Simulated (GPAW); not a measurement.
# Optical spectrum of BN, level by level

How far do the settings move the optical read-outs of BN? The cell comes from an older database entry, whose edges can differ from later determinations, mostly by under a per cent.

Method: DFT, PBE, plane-wave PAW (GPAW data sets), scalar-relativistic, RPA, optical limit, in GPAW 26.7.0.

The database entry behind the starting cell has ideal inner coordinates that were not refined, so it need not match the best structure at ambient conditions.

### 1. Set-up

It takes space group P6_3mc (No. 186, hexagonal). The conventional cell has a = 2.536 Å, b = 2.536 Å, c = 4.199 Å, α = 90.00°, β = 90.00°, γ = 120.00°. Nearest to N lie 4 B at 1.56 to 1.57 Å. Nearest to B lie 4 N at 1.56 to 1.57 Å. Farther neighbours and most contacts between anions are not listed.

As a file:

```xyz
4
Lattice="2.5360 0.0000 0.0000 -1.2680 2.1962 0.0000 0.0000 0.0000 4.1990" Properties=species:S:1:pos:R:3 pbc="T T T"
N     0.0000    1.4642    3.6741
N     1.2680    0.7321    1.5746
B     0.0000    1.4642    2.0995
B     1.2680    0.7321    0.0000
```

### 2. Bands for the response

At the fixed density, many empty bands are solved on the mesh of the response, since the spectrum sums over them.

This step: DFT, PBE, plane-wave PAW (GPAW data sets), scalar-relativistic, bands at fixed density (GPAW 26.7.0).

nscf.py

```python
from ase.dft.bandgap import bandgap
from gpaw import GPAW, FermiDirac

calc = GPAW('gs.gpw').fixed_density(kpts={'size': (15, 15, 8), 'gamma': True}, nbands=30, convergence={'bands': 24},
                                    occupations=FermiDirac(0.001), txt='nscf.txt')
print('gap (eV)', bandgap(calc, output=None)[0])
print('direct gap (eV)', bandgap(calc, direct=True, output=None)[0])
print('top band over the Fermi level (eV)', min(calc.get_eigenvalues(kpt=k)[23] for k in range(len(calc.get_ibz_k_points()))) - calc.get_fermi_level())
calc.write('full.gpw', mode='all')
```

Started as:

```
$ OMP_NUM_THREADS=1 python nscf.py
```

Numbers of over 12 decimals in the logs are rounded to 6 here.

Log:

```text
Diagonalizing LCAO Hamiltonian
Converting LCAO to pw mode
convergence criteria:
- Maximum integral of absolute [eigenst]ate change: 4e-08 eV^2 / valence electron
maximum number of iterations: 150

SCF iterations
|iter     |      energy | eigst |  dens |
|iter:   1||             | +2.73 |       |
|iter:   2||             | +1.19 |       |
|iter:   3||             | -0.69 |       |
|iter:   4||             | -2.24 |       |
|iter:   5||             | -4.02 |       |
|iter:   6||             | -5.50 |       |
|iter:   7||             | -7.06 |       |
|iter:   8||             | -8.01c|       |
SCF steps: 8
  __  _  _
 | _ |_)|_||  |
 |__||  | ||/\| - 26.7.0

Versions:
  Python: 3.12.14
  ASE:    3.29.0
  Numpy:  2.5.5
  Scipy:  1.18.1
  Libxc:  7.0.0

Input parameters:
  mode=PW(ecut=550.0),
  convergence={'bands': 24},
  gpts=array([14, 14, 24]),
  kpts=MonkhorstPack(size=(15, 15, 8), gamma=True),
  maxiter=150,
  nbands=30,
  occupations=Occupations(name='fermi-dirac', width=0.001, fixmagmom=False),
  parallel={},
  xc=XC(name='PBE')

--- standard output ---
gap (eV) 5.187994
direct gap (eV) 8.331098
top band over the Fermi level (eV) 25.577855
```

The job ended after 59 s (1 thread of Arm Neoverse V1, shared host; peak memory 0.23 GiB).

Numbers from this step:

```
gap on the k-mesh      : 5.188 eV
direct gap on the mesh : 8.331 eV
```

### 3. Dielectric function, RPA

Transitions between filled and empty bands, summed over the zone, give the optical response, so mesh, band count and broadening shape it.

The induced potential is part of this response.

This step: DFT, PBE, plane-wave PAW (GPAW data sets), scalar-relativistic, RPA, optical limit (GPAW 26.7.0).

df.py

```python
from gpaw.response.df import DielectricFunction

df = DielectricFunction('full.gpw', frequencies={'type': 'nonlinear', 'domega0': 0.03, 'omega2': 8},
                        ecut=70,
                        eta=0.12,
                        nbands=24,
                        txt='df.txt')
for direction in ['x', 'z']:
    df.get_dielectric_function(xc='RPA', direction=direction, filename=f'df_{direction}.csv')
```

Started as:

```
$ OMP_NUM_THREADS=1 python df.py
```

Log:

```text
Using integrator: PointIntegrator
NonLinearFrequencyDescriptor(from 0.000 to 57.539 eV, 483 points)
Nonperiodic BCs:  [False False False]
Using integrator: PointIntegrator
NonLinearFrequencyDescriptor(from 0.000 to 57.539 eV, 483 points)
Nonperiodic BCs:  [False False False]

Calculating chi0 body with:
    Ground state adapter containing:
    Number of spins: 1
    Number of kpoints: 1800
    Number of irreducible kpoints: 192
    Number of completely occupied states: 8
    Number of partially occupied states: 8

    Linear response parametrization:
    q_c: [0.0, 0.0, 0.0]
[...]
Calculating chi0 optical extensions with:
    Ground state adapter containing:
    Number of spins: 1
    Number of kpoints: 1800
    Number of irreducible kpoints: 192
    Number of completely occupied states: 8
    Number of partially occupied states: 8

    Linear response parametrization:
    Number of frequency points: 483
    Planewave cutoff: 70.0
    Number of bands: 24
    Number of planewaves: 35
    Broadening (eta): 0.12
Integrating chi0 head and wings.

Symmetries of q_c:
    Direct symmetries (Uq -> q): 6
    Indirect symmetries (TUq -> q): 6
In total 12 allowed symmetries.

192 groups of equivalent kpoints. 89.333333% reduction.

Integral kind: spectral function wings
```

The job ended after 9.1 s (1 thread; peak memory 0.23 GiB).

Read-outs, printed or worked out from the files:

```
electronic dielectric constant ε∞, mean over x, y and z (by symmetry where fewer were run) : 4.500
main peak of Im epsilon, first axis                                                        : 11.27 eV
```

The Im ε has structure finer than the step of the table below, so its rows give means over 0.5 eV, whole bins alone (the curve runs from 0 to 14.0 eV). Peaks (eV: height): E ∥ x 11.25: 14.2; E ∥ z 10.31: 12.7, 10.95: 12.8, 12.02: 9.94, 13.77: 8.92.

Values under the direct gap are tails of Lorentzian lines. Table of Im ε by photon energy; means over each step:

| photon energy (eV) | E ∥ x | E ∥ z |
| --- | --- | --- |
| 0.5 | 0.00255 | 0.00292 |
| 1.0 | 0.00515 | 0.00591 |
| 1.5 | 0.00786 | 0.00904 |
| 2.0 | 0.0108 | 0.0124 |
| 2.5 | 0.0139 | 0.0161 |
| 3.0 | 0.0174 | 0.0203 |
| 3.5 | 0.0214 | 0.0250 |
| 4.0 | 0.0260 | 0.0307 |
| 4.5 | 0.0314 | 0.0375 |
| 5.0 | 0.0380 | 0.0460 |
| 5.5 | 0.0463 | 0.0569 |
| 6.0 | 0.0569 | 0.0716 |
| 6.5 | 0.0711 | 0.0923 |
| 7.0 | 0.0911 | 0.124 |
| 7.5 | 0.122 | 0.178 |
| 8.0 | 0.179 | 0.303 |
| 8.5 | 0.389 | 1.05 |
| 9.0 | 0.930 | 2.94 |
| 9.5 | 2.06 | 5.73 |
| 10.0 | 4.20 | 8.65 |
| 10.5 | 10.0 | 11.8 |
| 11.0 | 12.0 | 12.1 |
| 11.5 | 12.7 | 9.12 |
| 12.0 | 10.6 | 8.75 |
| 12.5 | 9.45 | 6.57 |
| 13.0 | 7.54 | 8.12 |
| 13.5 | 7.20 | 7.91 |

### 4. Scissors of 2 eV

A scissors shift moves all empty bands up rigidly, as a cheap stand-in for the quasiparticle correction.

Edit df.py of step 3 so:

```diff
@@ -6,2 +6,3 @@
                         nbands=24,
+                        eshift=2,
                         txt='df.txt')
```

Started as:

```
$ OMP_NUM_THREADS=1 python df.py
```

Log:

```text
Using integrator: PointIntegrator
NonLinearFrequencyDescriptor(from 0.000 to 57.539 eV, 483 points)
Nonperiodic BCs:  [False False False]
Using integrator: PointIntegrator
NonLinearFrequencyDescriptor(from 0.000 to 57.539 eV, 483 points)
Nonperiodic BCs:  [False False False]

Calculating chi0 body with:
    Ground state adapter containing:
    Number of spins: 1
    Number of kpoints: 1800
    Number of irreducible kpoints: 192
    Number of completely occupied states: 8
    Number of partially occupied states: 8

    Linear response parametrization:
    q_c: [0.0, 0.0, 0.0]
[...]
Calculating chi0 optical extensions with:
    Ground state adapter containing:
    Number of spins: 1
    Number of kpoints: 1800
    Number of irreducible kpoints: 192
    Number of completely occupied states: 8
    Number of partially occupied states: 8

    Linear response parametrization:
    Number of frequency points: 483
    Planewave cutoff: 70.0
    Number of bands: 24
    Number of planewaves: 35
    Broadening (eta): 0.12
Integrating chi0 head and wings.

Symmetries of q_c:
    Direct symmetries (Uq -> q): 6
    Indirect symmetries (TUq -> q): 6
In total 12 allowed symmetries.

192 groups of equivalent kpoints. 89.333333% reduction.

Integral kind: spectral function wings
```

It took 9.2 s on 1 thread; peak memory 0.23 GiB.

Numbers from this step:

- electronic dielectric constant ε∞, mean over x, y and z (by symmetry where fewer were run): 4.041
- main peak of Im epsilon, first axis: 13.27 eV

The Im ε, E ∥ x has structure finer than the step of the table below, so its rows give means over 0.5 eV, whole bins alone (the curve runs from 0 to 14.0 eV). Peaks (eV: height): base run 11.25: 14.2; scissors of 2 eV 13.25: 14.2.

The runs together, line E ∥ x. Im ε, E ∥ x against photon energy; means over each step:

```
photon energy (eV)  base run  scissors of 2 eV
               0.5   0.00255           0.00161
               1.0   0.00515           0.00325
               1.5   0.00786           0.00493
               2.0    0.0108           0.00670
               2.5    0.0139           0.00857
               3.0    0.0174            0.0106
               3.5    0.0214            0.0128
               4.0    0.0260            0.0153
               4.5    0.0314            0.0180
               5.0    0.0380            0.0212
               5.5    0.0463            0.0248
               6.0    0.0569            0.0292
               6.5    0.0711            0.0344
               7.0    0.0911            0.0408
               7.5     0.122            0.0489
               8.0     0.179            0.0593
               8.5     0.389            0.0734
               9.0     0.930            0.0933
               9.5      2.06             0.124
              10.0      4.20             0.182
              10.5      10.0             0.391
              11.0      12.0             0.931
              11.5      12.7              2.07
              12.0      10.6              4.21
              12.5      9.45              10.0
              13.0      7.54              12.1
              13.5      7.20              12.7
```

ε∞ goes from 4.50 to 4.04, at about the same cost with the bands' step included (this step alone took 9.2 s, against 9.1 s).

### 5. Scissors of 3 eV

Edit df.py of step 4 so:

```diff
@@ -6,3 +6,3 @@
                         nbands=24,
-                        eshift=2,
+                        eshift=3,
                         txt='df.txt')
```

Started as:

```
$ OMP_NUM_THREADS=1 python df.py
```

Log:

```text
Using integrator: PointIntegrator
NonLinearFrequencyDescriptor(from 0.000 to 57.539 eV, 483 points)
Nonperiodic BCs:  [False False False]
Using integrator: PointIntegrator
NonLinearFrequencyDescriptor(from 0.000 to 57.539 eV, 483 points)
Nonperiodic BCs:  [False False False]

Calculating chi0 body with:
    Ground state adapter containing:
    Number of spins: 1
    Number of kpoints: 1800
    Number of irreducible kpoints: 192
    Number of completely occupied states: 8
    Number of partially occupied states: 8

    Linear response parametrization:
    q_c: [0.0, 0.0, 0.0]
[...]
Calculating chi0 optical extensions with:
    Ground state adapter containing:
    Number of spins: 1
    Number of kpoints: 1800
    Number of irreducible kpoints: 192
    Number of completely occupied states: 8
    Number of partially occupied states: 8

    Linear response parametrization:
    Number of frequency points: 483
    Planewave cutoff: 70.0
    Number of bands: 24
    Number of planewaves: 35
    Broadening (eta): 0.12
Integrating chi0 head and wings.

Symmetries of q_c:
    Direct symmetries (Uq -> q): 6
    Indirect symmetries (TUq -> q): 6
In total 12 allowed symmetries.

192 groups of equivalent kpoints. 89.333333% reduction.

Integral kind: spectral function wings
```

Elapsed: 9 s, on 1 thread; peak memory 0.23 GiB.

This step gave:

```
electronic dielectric constant ε∞, mean over x, y and z (by symmetry where fewer were run) : 3.855
```

The runs together, line E ∥ x. Im ε, E ∥ x against photon energy; read off at these points:

```csv
photon energy (eV),base run,scissors of 3 eV
0.00,0,0
0.50,0.00254,0.00131
1.00,0.00514,0.00265
1.50,0.00786,0.00401
2.00,0.0107,0.00544
2.50,0.0139,0.00693
3.00,0.0174,0.00853
3.50,0.0213,0.0103
4.00,0.0259,0.0121
4.50,0.0314,0.0142
5.00,0.0380,0.0166
5.50,0.0462,0.0192
6.00,0.0568,0.0223
6.50,0.0709,0.0259
7.00,0.0907,0.0301
7.50,0.121,0.0353
8.00,0.175,0.0416
8.50,0.376,0.0496
9.00,0.917,0.0600
9.50,1.92,0.0739
10.00,3.77,0.0936
10.50,10.3,0.124
11.00,11.4,0.178
11.25,14.1,0.235
11.50,12.4,0.379
12.00,10.5,0.919
12.50,9.63,1.92
13.00,7.64,3.76
13.50,7.06,10.3
```

ε∞ goes from 4.50 to 3.86, at about the same cost with the bands' step included (this step alone took 9 s, against 9.1 s).

### 6. ALDA kernel

The adiabatic LDA kernel adds short-range exchange and correlation to the response; in crystals it binds no excitons.

This step: DFT, PBE, plane-wave PAW (GPAW data sets), scalar-relativistic, linear-response TDDFT with the ALDA kernel, optical limit (GPAW 26.7.0).

df.py

```python
from gpaw.response.df import DielectricFunction

df = DielectricFunction('full.gpw', frequencies={'type': 'nonlinear', 'domega0': 0.03, 'omega2': 8},
                        ecut=70,
                        eta=0.12,
                        nbands=24,
                        txt='df.txt')
for direction in ['x', 'z']:
    df.get_dielectric_function(xc='ALDA', direction=direction, filename=f'df_{direction}.csv')
```

Started as:

```
$ OMP_NUM_THREADS=1 python df.py
```

Log:

```text
Using integrator: PointIntegrator
NonLinearFrequencyDescriptor(from 0.000 to 57.539 eV, 483 points)
Nonperiodic BCs:  [False False False]
Using integrator: PointIntegrator
NonLinearFrequencyDescriptor(from 0.000 to 57.539 eV, 483 points)
Nonperiodic BCs:  [False False False]

Calculating chi0 body with:
    Ground state adapter containing:
    Number of spins: 1
    Number of kpoints: 1800
    Number of irreducible kpoints: 192
    Number of completely occupied states: 8
    Number of partially occupied states: 8

    Linear response parametrization:
    q_c: [0.0, 0.0, 0.0]
[...]
Calculating chi0 optical extensions with:
    Ground state adapter containing:
    Number of spins: 1
    Number of kpoints: 1800
    Number of irreducible kpoints: 192
    Number of completely occupied states: 8
    Number of partially occupied states: 8

    Linear response parametrization:
    Number of frequency points: 483
    Planewave cutoff: 70.0
    Number of bands: 24
    Number of planewaves: 35
    Broadening (eta): 0.12
Integrating chi0 head and wings.

Symmetries of q_c:
    Direct symmetries (Uq -> q): 6
    Indirect symmetries (TUq -> q): 6
In total 12 allowed symmetries.

192 groups of equivalent kpoints. 89.333333% reduction.

Integral kind: spectral function wings
```

The job ended after 11 s (1 thread; peak memory 0.3 GiB).

Numbers from this step:

- electronic dielectric constant ε∞, mean over x, y and z (by symmetry where fewer were run): 4.571
- main peak of Im epsilon, first axis: 11.26 eV

The runs together, line E ∥ x. The Im ε, E ∥ x by photon energy; read off at these points:

```
photon energy (eV)  base run  ALDA kernel
              0.00         0            0
              0.50   0.00254      0.00263
              1.00   0.00514      0.00532
              1.50   0.00786      0.00813
              2.00    0.0107       0.0111
              2.50    0.0139       0.0144
              3.00    0.0174       0.0180
              3.50    0.0213       0.0221
              4.00    0.0259       0.0269
              4.50    0.0314       0.0326
              5.00    0.0380       0.0395
              5.50    0.0462       0.0481
              6.00    0.0568       0.0591
              6.50    0.0709       0.0740
              7.00    0.0907       0.0950
              7.50     0.121        0.127
              8.00     0.175        0.185
              8.50     0.376        0.401
              9.00     0.917        0.994
              9.50      1.92         2.09
             10.00      3.77         4.20
             10.50      10.3         11.0
             11.00      11.4         12.0
             11.25      14.1         14.7
             11.50      12.4         12.7
             12.00      10.5         10.6
             12.50      9.63         9.74
             13.00      7.64         7.64
             13.50      7.06         7.18
```

ε∞ goes from 4.50 to 4.57 and the main peak stays at 11.3 eV, at about the same cost with the bands' step included (this step alone took 11 s, against 9.1 s).

(Part 1 of 2 ends here.)

[Machine, clock and banner lines and Python warnings are left out of the logs.]

[Logs are printed without paths, hosts, clocks, repeated set-up lines and the standing remarks that a program may print on its own settings, such as how far it seeks lower states.]

[Hosts, paths, dates, database ids (printed as entryN), source tags and the programs' standing remarks are cut or masked in the printed files.]
